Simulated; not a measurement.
# V_Ga-H (0) in a 72-atom cell of GaN (P6_3mc), part 2 of 2

One charge state (0) of a complex in GaN (P6_3mc), run in a cell of 72 host atoms with 1 Ga taken out and 1 H put in.

Plane-wave PAW DFT, r2SCAN and HSE06; relaxation and single points of a defect supercell.

So far. Step 2 (Relaxation, r2SCAN): Neighbours of the added atoms: H72: N42 1.03, Ga40 2.45, Ga41 2.46 Å.

## (3) Single point on the relaxed structure

Level of this step: plane-wave PAW DFT, r2SCAN; single point of a supercell; PAW set soft_1.

The relaxed structure is kept and the sampling changed to a 2×2×2 shifted mesh. This run also reports how far each state near the gap is spread, and the spin density at the nuclei.

The sampling is now a 2×2×2 shifted mesh.

q0_M2.semi/input.yaml

```yaml
crystal:
  checkpoint: "../q0_M2.relax.run"
  host: checkpoint
basis:
  ecutwfc: 500
  xc_grid: 2
hamiltonian:
  xc: r2scan
  pseudopotentials: { kind: paw, paw: { folder: soft_1 } }
kpoints:
  mp_grid: { grid: [2, 2, 2], shift: [0.5, 0.5, 0.5] }
magnetization:
  spin_polarized: true
  initial_magnetization: 2
  spin_locking: { lock_magnetization: hard }
scf:
  occupations: { method: fixed }
  max_iter: 100
output:
  forces: true
  charged_corrections:
    epsilon: [5.83, 5.83, 6.02]
    static_epsilon: [10.1, 10.1, 11.19]
    defect_position: [0.444444, 0.555556, 0.499553]
  eigenvalues: true
  eigenstates: { localisation: true }
  efg: {}
checkpoint:
  read: "../q0_M2.relax.run"
  write: "../q0_M2.semi.run"
  compress: false
  write_wavefunctions: false
  write_every: 100000
```

Run with:

```
dft run input.yaml --threads 32 --pin off --max-ram 84787MiB --backend cuda --events-out ev --progress --plain --runs-dir out --max-vram 78GiB
```

Numbers of over 12 decimals in the logs are rounded to 6 here.

The log of the run:

```text
[...]
crystal.checkpoint: the structure is that of <dir>, a `relax` run, at its step 6: its result, under r2scan at a charge of 0 e; 72 atoms read, 0 with a starting moment; crystal.structure_sha256 for this input is
[...]
device memory: the entry about to start is reckoned to put 25.0 GiB on a device that reports 172.3 GiB free (of which the cap on the GPU budget leaves the run 78.0 GiB)
GPU FFT provider: cuFFT
GPU libraries: cuBLAS 13.8.1, cuFFT 12.4.0, cuSOLVER 12.3.2
GPU matrix products: emulated (plane waves: as basis.precision tells), large ones in fixed point in workspaces of 1.00 GiB
Crystal: 72 atoms, lattice volume = 818.845 Å³
Basis set: ecut = 500 eV, 20899 PW (Γ), exchange–correlation on 144×144×160 points (8 copies of the dense FFT grid, shifted against one another)
Bands: 391, of which v1, the nominal top of the filled ones, is band 318 counted from 1 (317 counted from 0)
Symmetry: 1 space group operations
[...]
k-points: 4 of 8 (time reversal used)
[...]
Stability of the state it starts from, as read at its close in the collinear treatment: not read, because the mixer in use, unlike msr1, does not test its closes by its own steps (another_mixer); its run was given moments
Starting moments: Σ|m| = 2 μB on 72 of 72 sites; this step starts from the density that it was given
[...]
GPU buffer pool allocated for 414720 grid points (all kernels)
GPU transforms: local potential: pruned to the plane-wave sphere, on 72×72×75; band sums: pruned to the plane-wave sphere, on 72×72×80
[...]
SCF iter  13: F=-146570.700369 eV  HF=-146570.700369 eV  |Δ(HF+E_count)|=   4.74e-9  Δρ=1.19e-6 (↑1.04e-6 ↓1.19e-6)  dr2=2.58e-8  dr2_τ=1.97e-10  dr2_m=6.36e-10  M=2.000 μB ∫|m|=2.371 μB  Hψ=8082
SCF 1 converged in 13 iterations: F = -146570.700369 eV  dr2 = 2.58e-8
[...]
this state was not tested for a lower state beside it, because the mixer in use, unlike msr1, does not test its closes by its own steps (another_mixer; see scf.mixing.algorithm and scf.lower_state_search)
SCF converged after 13 iterations
Magnetization: 2.0000 μB (319.0000 up, 317.0000 down)
Absolute magnetization: 2.3747 μB (∫|ρ↑−ρ↓|, with the PAW one-centre terms)
[...]
Per-site moments (μB) at R_I (Å): [(3.077368954051703e-5, 0.801415), (0.00032374, 0.781008), (0.000782124, 0.798248), [... 6 left out ...]
Free energy (F): -146570.700369 eV
[...]
Internal energy: -146570.700369 eV  (E = F + TS)
E sigma→0 (E₀):  -146570.700369 eV
Fermi energy:    9.261501 (↑ 9.031625, ↓ 9.261501) eV
[...]
--- Forces (eV/Å), atoms counted from 1 ---
  atom   1  Ga    -0.00365911     0.00087469     0.00037746
  atom   2  Ga     0.05157722    -0.04533787     0.04471666
  [... 4 atoms left out ...]
  [... 66 more lines of this table ...]
  max |Σ_I F_I| component: 1.17e-2 eV/Å
--- PAW observables at the nuclei: V_zz in 10²¹ V/m², potentials from the cell's mean, atoms counted from 1 ---
  [... 2 lines on atoms farther from the defect left out ...]
  atom   2  Ga V_zz =    -3.809550   η = 0.2432   by run symmetry: allowed
            electrostatic potential = -4135.079689 V   contact ρ = 191344.884719 e/Å³   contact ρ_s (e/Å³): all electrons -0.447175, valence -0.439019
  [...]
--- Band table (eV; the first three rows and the last of 8) ---
[...]
```

Wall time 9.8 s (1 × NVIDIA GB200 with 32 threads of Arm Neoverse V2, shared host); peak memory 2.8 GiB; 2.1 min of CPU time.

The column dr2 measures how far the density is from self-consistency, as an energy; F and HF (Harris–Foulkes) agree once it is small.

Under r2SCAN at a 2×2×2 shifted mesh the largest force component on this structure is 0.12 eV/Å, so it isn't at rest in these settings.

From eigenstates.tsv, first k-point; energies on the run's zero. The participation number counts the atoms that a state is spread over, of 72; bands count from 0.

| spin | band | energy (eV) | occupation | participation | largest share on | share |
| --- | --- | --- | --- | --- | --- | --- |
| down | 311 | 8.522 | 1.00 | 42.9 | N63 | 0.05 |
| down | 312 | 8.563 | 1.00 | 40.6 | N11 | 0.06 |
| down | 313 | 8.594 | 1.00 | 43.3 | N28 | 0.04 |
| down | 314 | 8.768 | 1.00 | 44.3 | N11 | 0.05 |
| down | 315 | 8.829 | 1.00 | 44.9 | N4 | 0.03 |
| down | 316 | 9.139 | 1.00 | 6.8 | N11 | 0.33 |
| down | 317 | 9.931 | 0.00 | 6.4 | N39 | 0.24 |
| down | 318 | 10.150 | 0.00 | 5.0 | N39 | 0.35 |
| down | 319 | 13.111 | 0.00 | 68.4 | N24 | 0.02 |
| down | 320 | 13.865 | 0.00 | 60.9 | N62 | 0.03 |
| down | 321 | 13.940 | 0.00 | 60.2 | N35 | 0.03 |
| up | 313 | 8.508 | 1.00 | 41.7 | N28 | 0.05 |
| up | 314 | 8.546 | 1.00 | 44.4 | N38 | 0.04 |
| up | 315 | 8.577 | 1.00 | 40.6 | N43 | 0.04 |
| up | 316 | 8.647 | 1.00 | 17.7 | N11 | 0.20 |
| up | 317 | 8.799 | 1.00 | 45.7 | N11 | 0.03 |
| up | 318 | 8.859 | 1.00 | 40.8 | N11 | 0.06 |
| up | 319 | 13.068 | 0.00 | 68.7 | N24 | 0.02 |
| up | 320 | 13.835 | 0.00 | 60.6 | N62 | 0.03 |
| up | 321 | 13.888 | 0.00 | 59.8 | N35 | 0.03 |
| up | 322 | 14.155 | 0.00 | 62.5 | Ga52 | 0.02 |
| up | 323 | 14.197 | 0.00 | 65.5 | Ga22 | 0.02 |

Under r2SCAN at the first k-point of a 2×2×2 shifted mesh, the highest filled state is spin down, spread over 7 of 72 atoms, and the lowest empty one, 0.79 eV above it, is spin down, spread over 6 of 72 atoms.

The largest moments in the atoms' spheres: N39 0.54, N34 0.45, N11 0.31, N58 0.08, N46 0.04, N38 0.04 μB.

Contact couplings A = (2/3) μ0 ge μB gN μN ρs / (2S h), for each element's most abundant magnetic isotope:

| atom | isotope | distance from the centre (Å) | contact spin density (e/Å³) | A (MHz) |
| --- | --- | --- | --- | --- |
| Ga57 | 69Ga | 3.18 | -0.713 | -56.8 |
| Ga44 | 69Ga | 3.20 | -0.629 | -50.1 |
| Ga36 | 69Ga | 3.19 | -0.622 | -49.6 |
| Ga13 | 69Ga | 3.19 | -0.610 | -48.6 |
| Ga26 | 69Ga | 3.18 | -0.583 | -46.5 |
| Ga33 | 69Ga | 3.18 | -0.565 | -45.0 |
| Ga10 | 69Ga | 3.16 | -0.552 | -44.0 |
| Ga2 | 69Ga | 3.16 | -0.447 | -35.6 |
| Ga9 | 69Ga | 3.15 | -0.420 | -33.4 |
| N39 | 14N | 2.16 | 0.969 | 23.2 |

## (4) Relaxation, HSE06

A change of functional changes the forces, most of all where a carrier localises, so the structure is relaxed again under HSE06.

The sampling is now one point at (¼, ¼, ¼).

q0_M2.hrelax/input.yaml

```yaml
crystal:
  checkpoint: "../q0_M2.relax.run"
  host: checkpoint
basis:
  ecutwfc: 420
  xc_grid: 2
hamiltonian:
  xc: hse06
  pseudopotentials: { kind: paw, paw: { folder: soft_1 } }
kpoints:
  mp_grid: { grid: [1, 1, 1], shift: [0.25, 0.25, 0.25] }
magnetization:
  spin_polarized: true
  initial_magnetization: 2
  spin_locking: { lock_magnetization: hard }
scf:
  occupations: { method: fixed }
  max_iter: 100
output:
  forces: true
  charged_corrections:
    epsilon: [5.83, 5.83, 6.02]
    static_epsilon: [10.1, 10.1, 11.19]
    defect_position: [0.444444, 0.555556, 0.499553]
relax:
  f_tol: 0.03
  max_steps: 40
  escape_saddle: false
checkpoint:
  write: "../q0_M2.hrelax.run"
  compress: false
  write_wavefunctions: true
  write_every: 100000
```

The log of the run:

```text
[...]
Warning: kpoints.mp_grid.shift: disabling space-group detection — at a shift other than 0 and half a step a hybrid functional's run that is held to the crystal's symmetry can end above its lowest state, and by default nothing tells of it, so the full k-mesh [...]
[...]
exact exchange: scf.exx.singularity resolves to wigner_seitz, which cuts the screened interaction at the faces of the exchange supercell's Wigner-Seitz cell, so that each pair interacts once, at the shortest of its separations (the periodic images that this [...]
[...]
davidson cushion auto → on  (no smearing: the cushion is to keep the highest requested band from converging to the state above it; pin scf.eigensolver.cushion to override)
[...]
Crystal: 72 atoms, lattice volume = 818.845 Å³
Basis set: ecut = 420 eV, 15995 PW (Γ), exchange–correlation on 128×128×144 points (8 copies of the dense FFT grid, shifted against one another)
[...]
Free energy (F): -146291.586924 eV
[...]
Internal energy: -146291.586924 eV  (E = F + TS)
E sigma→0 (E₀):  -146291.586924 eV
Fermi energy:    8.692673 (↑ 8.438458, ↓ 8.692673) eV
[...]
--- Forces (eV/Å), atoms counted from 1 ---
  atom   1  Ga     0.00133053     0.00089852     0.00155342
  atom   2  Ga    -0.00221537    -0.00448791    -0.00088429
  [... 4 atoms left out ...]
  [... 66 more lines of this table ...]
  max |Σ_I F_I| component: 3.61e-4 eV/Å
--- Band table (eV) ---
[...]
guard bands above this table: 36 of the run's 391 bands. The solve was not asked for them (output.publish_guard_bands: true or output.eigenvalues: true publishes all)
--- Relaxed structure (7 steps of the walk, 5 accepted, 0 SCFs on fresh bases) ---
  F+E_penalty+E_count = -146291.58692362 eV   max|allowed force component| = 1.489e-2 eV/Å
  atoms:
    - { symbol: Ga, position: [0.221866, 0.111264, 0.249384], spin: 0.0 }
    - { symbol: Ga, position: [0.114200, 0.227969, 0.498176], spin: 0.0 }
    [... 4 atoms left out ...]
  [... 66 more lines of this table ...]
[key lines of the parts left out:]
Magnetization: 2.0000 μB (319.0000 up, 317.0000 down)
```

It took 73 s on 1 × NVIDIA GB200 with 32 threads; peak memory 2.8 GiB.

The steps of the relaxation:

| step | energy less that of the first step (eV) | largest force component (eV/Å) |
| --- | --- | --- |
| 1 | 0.0000 | 0.2461 |
| 2 | -0.0155 | 0.1992 |
| 3 | 0.0367 | 0.4542 |
| 4 | -0.0343 | 0.1157 |
| 5 | -0.0353 | 0.0773 |
| 6 | -0.0349 | 0.0866 |
| 7 | -0.0372 | 0.0149 |

Relaxation steps 3, 6 were tried and not accepted.

The atoms that moved most (Å):

| atom | dx | dy | dz | length |
| --- | --- | --- | --- | --- |
| N11 | 0.058 | 0.031 | 0.023 | 0.070 |
| N34 | 0.049 | -0.027 | -0.023 | 0.061 |
| H72 | -0.052 | -0.008 | -0.023 | 0.058 |
| N39 | 0.001 | 0.003 | 0.041 | 0.041 |
| Ga33 | 0.000 | 0.000 | -0.036 | 0.036 |
| Ga10 | 0.025 | -0.018 | -0.017 | 0.035 |
| Ga57 | 0.032 | 0.011 | 0.005 | 0.034 |
| Ga9 | -0.004 | 0.000 | 0.030 | 0.030 |

The largest force component ends at 0.0149 eV/Å, within the tolerance of 0.03 eV/Å. The energy fell by 0.04 eV.

Neighbours of the ideal centre at the end:

| atom | distance (Å) |
| --- | --- |
| H72 | 0.984 |
| N11 | 1.977 |
| N42 | 2.002 |
| N34 | 2.174 |
| N39 | 2.201 |
| Ga9 | 3.125 |
| Ga10 | 3.135 |
| Ga2 | 3.141 |
| Ga65 | 3.192 |
| Ga41 | 3.198 |
| Ga40 | 3.201 |
| Ga13 | 3.201 |

Neighbours of the added atoms: H72: N42 1.03, N11 2.41, Ga40 2.43 Å.

## (5) Single point on the relaxed structure

This run also reports how far each state near the gap is spread, and the spin density at the nuclei.

q0_M2.hyb/input.yaml

```yaml
crystal:
  checkpoint: "../q0_M2.hrelax.run"
  host: checkpoint
basis:
  ecutwfc: 420
  xc_grid: 2
hamiltonian:
  xc: hse06
  pseudopotentials: { kind: paw, paw: { folder: soft_1 } }
kpoints:
  mp_grid: { grid: [1, 1, 1], shift: [0.25, 0.25, 0.25] }
magnetization:
  spin_polarized: true
  initial_magnetization: 2
  spin_locking: { lock_magnetization: hard }
scf:
  occupations: { method: fixed }
  max_iter: 100
output:
  forces: true
  charged_corrections:
    epsilon: [5.83, 5.83, 6.02]
    static_epsilon: [10.1, 10.1, 11.19]
    defect_position: [0.444444, 0.555556, 0.499553]
  eigenvalues: true
  eigenstates: { localisation: true }
  efg: {}
checkpoint:
  read: "../q0_M2.hrelax.run"
  write: "../q0_M2.hyb.run"
  compress: false
  write_wavefunctions: false
  write_every: 100000
```

The log of the run:

```text
[...]
Warning: checkpoint.read: spin seed differs: saved <digest>, current <digest>; [...]
[...]
Crystal: 72 atoms, lattice volume = 818.845 Å³
Basis set: ecut = 420 eV, 15995 PW (Γ), exchange–correlation on 128×128×144 points (8 copies of the dense FFT grid, shifted against one another)
Bands: 391, of which v1, the nominal top of the filled ones, is band 318 counted from 1 (317 counted from 0)
Symmetry: 1 space group operations
k-points: 1
[...]
Exchange kernel: α = 0.2500, screened, ω = 0.2079 Å⁻¹, Wigner–Seitz truncation, v(0) = 874.4011 eV·Å³, q-mesh 1×1×1, nearest image of the exchange supercell L = 9.55 Å, pair-density grid 45×45×48, without the augmentation charges, whose exchange is taken in [...]
Frozen-core exchange: fock
[...]
Magnetization: 2.0000 μB (319.0000 up, 317.0000 down)
Absolute magnetization: 2.3453 μB (∫|ρ↑−ρ↓|, with the PAW one-centre terms)
[...]
Per-site moments (μB) at R_I (Å): [(-1.6296179944555258e-7, 0.800134), (-0.000273663, 0.776753), (0.00082924, 0.794257), [... 6 left out ...]
Free energy (F): -146291.586924 eV
[...]
Internal energy: -146291.586924 eV  (E = F + TS)
E sigma→0 (E₀):  -146291.586924 eV
Fermi energy:    8.692662 (↑ 8.438357, ↓ 8.692662) eV
[...]
--- Forces (eV/Å), atoms counted from 1 ---
  atom   1  Ga     0.00158684     0.00088964     0.00150940
  atom   2  Ga    -0.00199112    -0.00546653    -0.00043208
  [... 4 atoms left out ...]
  [... 66 more lines of this table ...]
  max |Σ_I F_I| component: 9.96e-6 eV/Å
[...]
atom   2  Ga V_zz =    -5.668307   η = 0.1316   by run symmetry: not_imposed
[...]
--- Band table (eV) ---
[...]
```

It took 15 s on 1 × NVIDIA GB200 with 32 threads; peak memory 2.9 GiB.

Under HSE06 at one point at (¼, ¼, ¼), the highest filled state is spin down, spread over 4 of 72 atoms, and the lowest empty one, 1.64 eV above it, is spin down, spread over 5 of 72 atoms.

The largest moments in the atoms' spheres: N39 0.61, N34 0.59, N11 0.12, N58 0.06, N46 0.04, N38 0.03 μB.

Contact couplings A = (2/3) μ0 ge μB gN μN ρs / (2S h), for each element's most abundant magnetic isotope:

| atom | isotope | distance from the centre (Å) | contact spin density (e/Å³) | A (MHz) |
| --- | --- | --- | --- | --- |
| Ga57 | 69Ga | 3.21 | -0.775 | -61.8 |
| Ga26 | 69Ga | 3.20 | -0.674 | -53.7 |
| Ga44 | 69Ga | 3.22 | -0.647 | -51.6 |
| Ga36 | 69Ga | 3.21 | -0.636 | -50.7 |
| Ga13 | 69Ga | 3.20 | -0.634 | -50.5 |

From the caveats of place-levels on the HSE06 run of this state at one point at (¼, ¼, ¼), each cut to its opening words:

- charge 0 (2 μB): flagged: stability check not made

## (6) Results

```yaml
charge: 0
total_moment: 2.00 μB, locked in the input
energy_gained_in_the_first_finished_relaxation_of_this_state_as_set_up: 2.28 eV, from the start as set up
largest_displacement_from_the_places_given_at_the_start_hse06: 0.25 Å, counted against the far atoms
atoms_nearest_to_the_centre_hse06: H 0.98, N 1.98, N 2.00, N 2.17, N 2.20, Ga 3.13, Ga 3.13, Ga 3.14 Å
highest_filled_state_at_the_first_k_point_r2scan_2x2x2_shifted_mesh: spin down, spread over 7 of 72 atoms
lowest_empty_state_at_the_first_k_point_r2scan_2x2x2_shifted_mesh: 0.79 eV above it, spin down, spread over 6 of 72 atoms
largest_moment_in_an_atom_s_sphere_r2scan_2x2x2_shifted_mesh: 0.54 μB on N39, 2.2 Å from the centre
largest_contact_hyperfine_coupling_r2scan_2x2x2_shifted_mesh: -57 MHz (69Ga, Ga57)
highest_filled_state_at_the_first_k_point_hse06_one_point_at: spin down, spread over 4 of 72 atoms
lowest_empty_state_at_the_first_k_point_hse06_one_point_at: 1.64 eV above it, spin down, spread over 5 of 72 atoms
largest_moment_in_an_atom_s_sphere_hse06_one_point_at: 0.61 μB on N39, 2.2 Å from the centre; 1 other comes within a tenth of that
largest_contact_hyperfine_coupling_hse06_one_point_at: -62 MHz (69Ga, Ga57)
```

What this shows: At charge 0 the cell relaxes by 2.28 eV from its start (a figure that depends in part on that start) in its first finished relaxation; after the last one (HSE06) atoms stand up to 0.25 Å from the places given at the start; at the first k-point (r2SCAN, 2×2×2 shifted mesh) the highest filled state is spread over 7 of 72 atoms and the lowest empty one lies 0.79 eV above it. place-levels (HSE06) holds charge 0 at 2 μB (lowest) and 0 μB (1.07 eV over the lowest), and puts (+1/0) at 0.56 eV and (0/−1) at 1.26 eV above the valence top, with a gap of 3.20 eV. The energy fell by 2.276 eV from the randomly displaced start; against the sites as typed, N39 ends farthest off, by 0.21 Å. Under r2SCAN at a 2×2×2 shifted mesh the largest force component on this structure is 0.12 eV/Å, so it isn't at rest in these settings. Under HSE06, first to last step the energy falls by 0.037 eV; the largest move, 0.07 Å, is that of N11. Keep in mind (HSE06 results): one k-point off the zone centre stands for the whole zone.

[Logs are printed without paths, hosts, clocks, repeated set-up lines and the standing remarks that a program may print on its own settings, such as how far it seeks lower states.]

[Hosts, paths, dates, database ids (printed as entryN), source tags and the programs' standing remarks are cut or masked in the printed files.]

[A defect's name tells the site on which it was built; relaxed atoms can leave that site.]

[For some hosts the program warned that the k-mesh of the response run may be too coarse for force constants and the static dielectric constant; such warnings are not shown here.]
